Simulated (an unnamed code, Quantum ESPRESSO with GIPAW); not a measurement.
# CH3F: NMR parameters from first principles

Aim: the magnetic shielding tensor of every site in CH3F and the field gradients at its nuclei.

Method: DFT, PBEsol, plane-wave PAW (pslibrary 1.0.0 recipes), scalar-relativistic, GIPAW; a patched development version of the program, in Quantum ESPRESSO with GIPAW 8.0dev (patched build).

**1. The starting structure**

It takes space group P2_1/c (No. 14, monoclinic). Conventional cell: a = 3.960 Å, b = 7.502 Å, c = 6.831 Å, α = 90.00°, β = 112.73°, γ = 90.00°. Nearest to F lie 1 C at 1.41 Å. Nearest to C lie 3 H at 1.10 Å and 1 F at 1.41 Å. Nearest to H lie 1 C at 1.10 Å. H has 1 C at 1.10 Å nearest. Nearest to H lie 1 C at 1.10 Å. Farther neighbours and most contacts between anions are not listed.

The cell is an entry of the Crystallography Open Database; it need not be the form that is stable at ambient conditions.

This structure had its atoms relaxed beforehand (DFT, PBEsol, plane-wave PAW (pslibrary 1.0.0 recipes), Quantum ESPRESSO with GIPAW), starting from the database entry, since shieldings follow bond lengths closely.

**2. The SCF step**

GIPAW is a response on top of the ground state, so the wavefunctions come first. Their errors pass straight into the induced current, hence the tight threshold. No empty states are asked for: the response is solved without them. The mesh has a spacing of 0.44 Å⁻¹ at most. The PAW files were made with ld1.x from the pslibrary 1.0.0 recipes, with GIPAW reconstruction switched on (the recipe of F slightly mended, as the packaged one fails to give a sound file).

Contents of scf.in:

```
&control
  calculation = 'scf'
  prefix = 'x'
  outdir = './tmp/'
  pseudo_dir = './'
/
&system
  ibrav = 0
  nat = 20
  ntyp = 3
  ecutwfc = 55
  ecutrho = 330
  nbnd = 28
/
&electrons
  conv_thr = 1.0d-10
  mixing_beta = 0.7
  electron_maxstep = 100
/
ATOMIC_SPECIES
  F 18.998 F.pbesol-n-kjpaw_psl.1.0.0-gipaw.UPF
  C 12.011 C.pbesol-n-kjpaw_psl.1.0.0-gipaw.UPF
  H 1.008 H.pbesol-kjpaw_psl.1.0.0-gipaw.UPF
CELL_PARAMETERS angstrom
  3.95980000 0.00000000 0.00000000
  0.00000000 7.50230000 0.00000000
  -2.63877885 0.00000000 6.30029638
ATOMIC_POSITIONS crystal
  F 0.68187806 0.68784185 0.69048047
  F 0.31812194 0.18784185 0.80951953
  F 0.31812194 0.31215815 0.30951953
  F 0.68187806 0.81215815 0.19048047
  C 0.87435517 0.85060755 0.73283493
  C 0.12564483 0.35060755 0.76716507
  C 0.12564483 0.14939245 0.26716507
  C 0.87435517 0.64939245 0.23283493
  H 0.72732609 0.94544440 0.79425542
  H 0.27267391 0.44544440 0.70574458
  H 0.27267391 0.05455560 0.20574458
  H 0.72732609 0.55455560 0.29425542
  H 0.88407638 0.89962749 0.58328648
  H 0.11592362 0.39962749 0.91671352
  H 0.11592362 0.10037251 0.41671352
  H 0.88407638 0.60037251 0.08328648
  H 0.15237774 0.82652974 0.85113454
  H 0.84762226 0.32652974 0.64886546
  H 0.84762226 0.17347026 0.14886546
  H 0.15237774 0.67347026 0.35113454
K_POINTS automatic
  4 2 3 0 0 0
```

Launch:

```bash
> mpirun -np 4 pw.x -nk 4 -in scf.in > scf.out
```

The log of the run:

```text
using ibrav=0 with symmetry is DISCOURAGED, use correct ibrav instead

     bravais-lattice index     =            0
     lattice parameter (alat)  =       7.4829  a.u.
     unit-cell volume          =    1263.0637 (a.u.)^3
     number of atoms/cell      =           20
     number of atomic types    =            3
     number of electrons       =        56.00
     number of Kohn-Sham states=           28
     kinetic-energy cutoff     =      55.0000  Ry
     charge density cutoff     =     330.0000  Ry
     scf convergence threshold =      1.0E-10
     mixing beta               =       0.7000
     number of iterations used =            8  plain     mixing
     Exchange-correlation= SLA-PW-PSX-PSC
                           (   1   4  10   8   0   0   0)
[...]
F                 7.00    18.99800     F ( 1.00)
     C                 4.00    12.01100     C ( 1.00)
     H                 1.00     1.00800     H ( 1.00)

      4 Sym. Ops., with inversion, found ( 2 have fractional translation)
[...]
number of k points=    14
[...]
Dense  grid:   127905 G-vectors     FFT dimensions: (  45,  90,  80)

     Smooth grid:    69653 G-vectors     FFT dimensions: (  36,  72,  64)

     Check: negative core charge=   -0.000007

     Initial potential from superposition of free atoms

     starting charge      55.9997, renormalised to      56.0000
     Starting wfcs are   44 randomized atomic wfcs

     Self-consistent Calculation

     iteration #  1     ecut=    55.00 Ry     beta= 0.70
     Davidson diagonalization with overlap
     ethr =  1.00E-02,  avg # of iterations =  2.0

     total energy              =    -321.28684820 Ry
     estimated scf accuracy    <       1.35348245 Ry

     iteration #  2     ecut=    55.00 Ry     beta= 0.70
     Davidson diagonalization with overlap
     ethr =  2.42E-03,  avg # of iterations =  2.0

     total energy              =    -321.49827123 Ry
     estimated scf accuracy    <       0.16973408 Ry

     iteration #  3     ecut=    55.00 Ry     beta= 0.70
     Davidson diagonalization with overlap
     ethr =  3.03E-04,  avg # of iterations =  2.0

     total energy              =    -321.52834434 Ry
     estimated scf accuracy    <       0.01862343 Ry

[...]
total energy              =    -321.53356712 Ry
[...]
iteration # 11     ecut=    55.00 Ry     beta= 0.70
     Davidson diagonalization with overlap
     ethr =  3.94E-13,  avg # of iterations =  6.6

     total energy              =    -321.53356712 Ry
     estimated scf accuracy    <          1.2E-10 Ry

     iteration # 12     ecut=    55.00 Ry     beta= 0.70
     Davidson diagonalization with overlap
     ethr =  2.21E-13,  avg # of iterations =  2.0

     End of self-consistent calculation
     [one-electron energies left out]

!    total energy              =    -321.53356712 Ry
     total all-electron energy =     -1114.362518 Ry
     estimated scf accuracy    <          2.3E-11 Ry

     The total energy is the sum of the following terms:
     one-electron contribution =    -182.09102407 Ry
     hartree contribution      =     112.59577382 Ry
     xc contribution           =     -64.09893809 Ry
     ewald contribution        =    -121.49897088 Ry
     one-center paw contrib.   =     -66.44040789 Ry

     convergence has been achieved in  12 iterations
[...]
JOB DONE.
```

Elapsed: 33 s, on 4 MPI ranks of Arm Neoverse V1, shared host; peak memory 0.7 GiB.

It converged in 12 cycles to an estimated accuracy of 2e-11 Ry, on 14 irreducible k-points.

**3. GIPAW: job nmr**

The job finds the current that a weak uniform field induces (applied as a long wave, q_gipaw) and the field that this current makes at each nucleus. On atoms with p or d valence electrons much of the paramagnetic part arises close to the nucleus, where the PAW partial waves rebuild the true states. pawproj makes the reconstruction use the PAW data sets' own projectors.

Contents of nmr.in:

```
&inputgipaw
  job = 'nmr'
  prefix = 'x'
  tmp_dir = './tmp/'
  restart_mode = 'from_scratch'
  verbosity = 'low'
  q_gipaw = 0.01
  spline_ps = .true.
  conv_threshold = 1.0d-11
  use_nmr_macroscopic_shape = .false.
  pawproj(1) = .true.
  pawproj(2) = .true.
  pawproj(3) = .true.
/
```

Launch:

```bash
> mpirun -np 4 gipaw.x -in nmr.in > nmr.out
```

The log of the run:

```text
[banner, memory and clock lines left out]
[a note of our patched build left out]

     Parallelizing q-star over 1 images

     IMPORTANT: XC functional enforced from input :
     Exchange-correlation= PBESOL
                           (   1   4  10   8   0   0   0)
     Any further DFT definition will be discarded
     Please, verify this is what you really want

     Check: negative core charge=   -0.000007
[...]
projs nearly linearly dependent: l=0  n1,n2= 1, 2  s=  0.99970544
[...]
alpha_pv=     44.3422 eV

     spline_ps is .false., expect some extrapolation errors

     q-space interpolation up to    66.00 Rydberg

     GIPAW job: nmr
     NMR macroscopic correction: no
[...]
Computing the magnetic susceptibility     isolve=0    ethr=  0.1000E-10
     Starting from scratch
     k-point #    1 of    14      pool #  1    cpu time:       0.8
[...]
End of magnetic susceptibility calculation

     f-sum rule (1st term):
           -50.2320          0.0000         -0.0266
             0.0000        -50.3966          0.0000
            -0.0266          0.0000        -50.1803

     f-sum rule (2nd term):
            -1.6148          0.0000          0.0268
             0.0000         -1.4493          0.0000
             0.0269          0.0000         -1.6669

     f-sum rule (should be   -51.8367):
           -51.8468          0.0000          0.0002
             0.0000        -51.8459          0.0000
             0.0002          0.0000        -51.8472

[... susceptibilities left out ...]
     Contributions to the NMR chemical shifts: -------------------------------

     Macroscopic shape contribution in ppm:                    0.00
             0.0000          0.0000          0.0000
             0.0000          0.0000          0.0000
             0.0000          0.0000          0.0000

     Core contribution in ppm:

     Atom  1  F   pos: (  0.221747  1.303196  1.098599)  core sigma:         305.83
     Atom  2  F   pos: ( -0.221335  0.355888  1.287998)  core sigma:         305.83
     Atom  3  F   pos: (  0.111861  0.591420  0.492465)  core sigma:         305.83
     Atom  4  F   pos: (  0.554943  1.538728  0.303067)  core sigma:         305.83
     Atom  5  C   pos: (  0.386000  1.611575  1.165987)  core sigma:         199.99
     Atom  6  C   pos: ( -0.385588  0.664267  1.220609)  core sigma:         199.99
     Atom  7  C   pos: ( -0.052392  0.283041  0.425077)  core sigma:         199.99
     Atom  8  C   pos: (  0.719196  1.230349  0.370455)  core sigma:         199.99
     Atom  9  H   pos: (  0.198041  1.791254  1.263711)  core sigma:           0.00
     Atom 10  H   pos: ( -0.197629  0.843946  1.122885)  core sigma:           0.00
     Atom 11  H   pos: (  0.135567  0.103362  0.327353)  core sigma:           0.00
     Atom 12  H   pos: (  0.531237  1.050670  0.468179)  core sigma:           0.00
     Atom 13  H   pos: (  0.495379  1.704449  0.928046)  core sigma:           0.00
     Atom 14  H   pos: ( -0.494967  0.757141  1.458550)  core sigma:           0.00
     Atom 15  H   pos: ( -0.161771  0.190167  0.663018)  core sigma:           0.00
     Atom 16  H   pos: (  0.828575  1.137475  0.132514)  core sigma:           0.00
     Atom 17  H   pos: ( -0.414811  1.565956  1.354210)  core sigma:           0.00
     Atom 18  H   pos: (  0.415224  0.618648  1.032387)  core sigma:           0.00
     Atom 19  H   pos: (  0.748420  0.328660  0.236855)  core sigma:           0.00
     Atom 20  H   pos: ( -0.081615  1.275967  0.558678)  core sigma:           0.00

     Bare contribution in ppm:

     Atom  1  F   pos: (  0.221747  1.303196  1.098599)  bare sigma:         118.13
[...]
Atom  2  F   pos: ( -0.221335  0.355888  1.287998)  bare sigma:         118.13
[...]
Atom  3  F   pos: (  0.111861  0.591420  0.492465)  bare sigma:         118.13
[...]
Atom  4  F   pos: (  0.554943  1.538728  0.303067)  bare sigma:         118.13
[...]
Atom  5  C   pos: (  0.386000  1.611575  1.165987)  bare sigma:         -34.01
[...]
Atom  6  C   pos: ( -0.385588  0.664267  1.220609)  bare sigma:         -34.01
[...]
Atom  7  C   pos: ( -0.052392  0.283041  0.425077)  bare sigma:         -34.01
[...]
Atom  8  C   pos: (  0.719196  1.230349  0.370455)  bare sigma:         -34.01
[...]
Atom  9  H   pos: (  0.198041  1.791254  1.263711)  bare sigma:          19.27
[...]
Atom 10  H   pos: ( -0.197629  0.843946  1.122885)  bare sigma:          19.27
[...]
Atom 11  H   pos: (  0.135567  0.103362  0.327353)  bare sigma:          19.27
[...]
Atom 12  H   pos: (  0.531237  1.050670  0.468179)  bare sigma:          19.27
[...]
Atom 13  H   pos: (  0.495379  1.704449  0.928046)  bare sigma:          19.32
[...]
Atom 14  H   pos: ( -0.494967  0.757141  1.458550)  bare sigma:          19.32
[...]
Atom 15  H   pos: ( -0.161771  0.190167  0.663018)  bare sigma:          19.32
[...]
Atom 15  H   pos: ( -0.161771  0.190167  0.663018)  para_oo sigma:           0.00
[...]
Atom 16  H   pos: (  0.828575  1.137475  0.132514)  para_oo sigma:           0.00
[...]
Atom 17  H   pos: ( -0.414811  1.565956  1.354210)  para_oo sigma:           0.00
[...]
Atom 18  H   pos: (  0.415224  0.618648  1.032387)  para_oo sigma:           0.00
[...]
Atom 19  H   pos: (  0.748420  0.328660  0.236855)  para_oo sigma:           0.00
[...]
Atom 20  H   pos: ( -0.081615  1.275967  0.558678)  para_oo sigma:           0.00
[...]
Paramagnetic US L_R Q_R contribution in ppm:

     Atom  1  F   pos: (  0.221747  1.303196  1.098599)  para_lq sigma:        -321.21
[...]
Atom  2  F   pos: ( -0.221335  0.355888  1.287998)  para_lq sigma:        -321.21
[...]
Atom  3  F   pos: (  0.111861  0.591420  0.492465)  para_lq sigma:        -321.21
[...]
Atom  4  F   pos: (  0.554943  1.538728  0.303067)  para_lq sigma:        -321.21
[...]
Atom  5  C   pos: (  0.386000  1.611575  1.165987)  para_lq sigma:         -22.95
[...]
Atom  6  C   pos: ( -0.385588  0.664267  1.220609)  para_lq sigma:         -22.95
[...]
Atom  7  C   pos: ( -0.052392  0.283041  0.425077)  para_lq sigma:         -22.95
[...]
Atom  8  C   pos: (  0.719196  1.230349  0.370455)  para_lq sigma:         -22.95
[...]
Atom  9  H   pos: (  0.198041  1.791254  1.263711)  para_lq sigma:           0.00
[...]
Atom 10  H   pos: ( -0.197629  0.843946  1.122885)  para_lq sigma:           0.00
[...]
Atom 11  H   pos: (  0.135567  0.103362  0.327353)  para_lq sigma:           0.00
[...]
Atom 12  H   pos: (  0.531237  1.050670  0.468179)  para_lq sigma:           0.00
[...]
Atom 13  H   pos: (  0.495379  1.704449  0.928046)  para_lq sigma:           0.00
[...]
Atom 14  H   pos: ( -0.494967  0.757141  1.458550)  para_lq sigma:           0.00
[...]
Atom 15  H   pos: ( -0.161771  0.190167  0.663018)  para_lq sigma:           0.00
[...]
Atom 16  H   pos: (  0.828575  1.137475  0.132514)  para_lq sigma:           0.00
[...]
Atom 17  H   pos: ( -0.414811  1.565956  1.354210)  para_lq sigma:           0.00
[...]
Atom 18  H   pos: (  0.415224  0.618648  1.032387)  para_lq sigma:           0.00
[...]
Atom 19  H   pos: (  0.748420  0.328660  0.236855)  para_lq sigma:           0.00
[...]
Atom 20  H   pos: ( -0.081615  1.275967  0.558678)  para_lq sigma:           0.00
[...]
Total NMR chemical shifts in ppm: ---------------------------------------
     (adopting the Simpson convention for anisotropy and asymmetry)-----------

     Atom  1  F   pos: (  0.221747  1.303196  1.098599)  Total sigma:         434.54
           442.2971        -25.1371         -6.6483
           -25.0403        401.2371        -11.8841
            -6.3312        -12.5657        460.0755

     F       1    anisotropy:    -71.69    eta:    0.1797
[...]
Atom  2  F   pos: ( -0.221335  0.355888  1.287998)  Total sigma:         434.54
[... its tensor is left out ...]
     Atom  3  F   pos: (  0.111861  0.591420  0.492465)  Total sigma:         434.54
[... its tensor is left out ...]
     Atom  4  F   pos: (  0.554943  1.538728  0.303067)  Total sigma:         434.54
[... its tensor is left out ...]
     Atom  5  C   pos: (  0.386000  1.611575  1.165987)  Total sigma:          88.84
            75.2907         48.1827          9.4829
            47.5350        137.9024         19.2457
            10.2961         19.9062         53.3325

     C       5    anisotropy:    118.70    eta:    0.0156
[...]
Atom  6  C   pos: ( -0.385588  0.664267  1.220609)  Total sigma:          88.84
[... its tensor is left out ...]
     Atom  7  C   pos: ( -0.052392  0.283041  0.425077)  Total sigma:          88.84
[... its tensor is left out ...]
     Atom  8  C   pos: (  0.719196  1.230349  0.370455)  Total sigma:          88.84
[... its tensor is left out ...]
     Atom  9  H   pos: (  0.198041  1.791254  1.263711)  Total sigma:          20.38
            18.7830          0.2853          0.2644
            -0.6110         23.5303          2.5066
            -0.7560          1.3655         18.8199

     H       9    anisotropy:      5.78    eta:    0.1910
[...]
Atom 10  H   pos: ( -0.197629  0.843946  1.122885)  Total sigma:          20.38
[... its tensor is left out ...]
     Atom 11  H   pos: (  0.135567  0.103362  0.327353)  Total sigma:          20.38
[... its tensor is left out ...]
     Atom 12  H   pos: (  0.531237  1.050670  0.468179)  Total sigma:          20.38
[... its tensor is left out ...]
     Atom 13  H   pos: (  0.495379  1.704449  0.928046)  Total sigma:          20.43
            19.7755          2.4476         -2.3553
             4.1496         21.6228         -1.4820
            -0.5104          0.0012         19.8773

     H      13    anisotropy:      6.23    eta:    0.6094
[...]
Atom 14  H   pos: ( -0.494967  0.757141  1.458550)  Total sigma:          20.43
[... its tensor is left out ...]
     Atom 15  H   pos: ( -0.161771  0.190167  0.663018)  Total sigma:          20.43
[... its tensor is left out ...]
     Atom 16  H   pos: (  0.828575  1.137475  0.132514)  Total sigma:          20.43
[... its tensor is left out ...]
     Atom 17  H   pos: ( -0.414811  1.565956  1.354210)  Total sigma:          20.32
            21.5165          1.2940          2.7947
             4.1028         18.7957          2.3892
             2.0576          0.8971         20.6353

     H      17    anisotropy:      7.17    eta:    0.3336
[...]
Atom 18  H   pos: (  0.415224  0.618648  1.032387)  Total sigma:          20.32
[... its tensor is left out ...]
     Atom 19  H   pos: (  0.748420  0.328660  0.236855)  Total sigma:          20.32
[... its tensor is left out ...]
     Atom 20  H   pos: ( -0.081615  1.275967  0.558678)  Total sigma:          20.32
[... its tensor is left out ...]
```

Run time: 6.7 min. Hardware: 4 MPI ranks; peak memory 0.45 GiB; 27 min of CPU time.

The f-sum rule is met to 0.011 of 51.8 (0.02 %). Converged shieldings require that this miss be small, but a small miss does not prove them.

From the symmetric part of each tensor, with principal values σ11 ≤ σ22 ≤ σ33: σ_iso is their mean, the span is σ33 − σ11 and the skew 3(σ_iso − σ22)/span. (gipaw.x prints an anisotropy in another convention.)

```tsv
site	atom no.	atoms in cell	σ_iso (ppm)	span (ppm)	skew
F	1	4	434.5	76.0	-0.77
C	5	4	88.8	119.3	0.98
H(1)	9	4	20.38	6.15	0.76
H(2)	13	4	20.43	7.50	0.32
H(3)	17	4	20.32	7.97	0.60
```

The macroscopic shape term is switched off. For a spherical sample the valence susceptibility of this run would add about 5 ppm to every site, a rough estimate, since the susceptibility converges slowly and lacks part of the PAW terms. Differences within the crystal don't depend on it, but shieldings of different compounds can't be compared to better than a few ppm without it.

In this run the largest span is that of C (site symmetry 1), with principal values 48.7, 49.9 and 168.0 ppm. On F the least shielded direction lies along its short bond to C.

How the isotropic values are made up (ppm). The core part is that of the free atom's core; bare is the current of the smooth valence states; the last two are what the PAW spheres add to the diamagnetic and the paramagnetic current:

```tsv
site	core	bare	reconstruction, dia	reconstruction, para
F	305.8	118.1	42.8	-32.3
C	200.0	-34.0	4.6	-81.7
H(1)	0.0	19.3	1.1	0.0
H(2)	0.0	19.3	1.1	0.0
H(3)	0.0	19.2	1.1	0.0
```

[end of part 1 of 2]

[Banner, clock, file and message-heading lines were taken out of the pw.x and gipaw.x logs.]

[Logs are printed without paths, hosts, clocks, repeated set-up lines and the standing remarks that a program may print on its own settings, such as how far it seeks lower states.]

[Hosts, paths, dates, database ids (printed as entryN), source tags and the programs' standing remarks are cut or masked in the printed files.]

[Where no reference line passes its bar on scatter, no shift is given, so a measured shift of this compound may stand uncompared.]
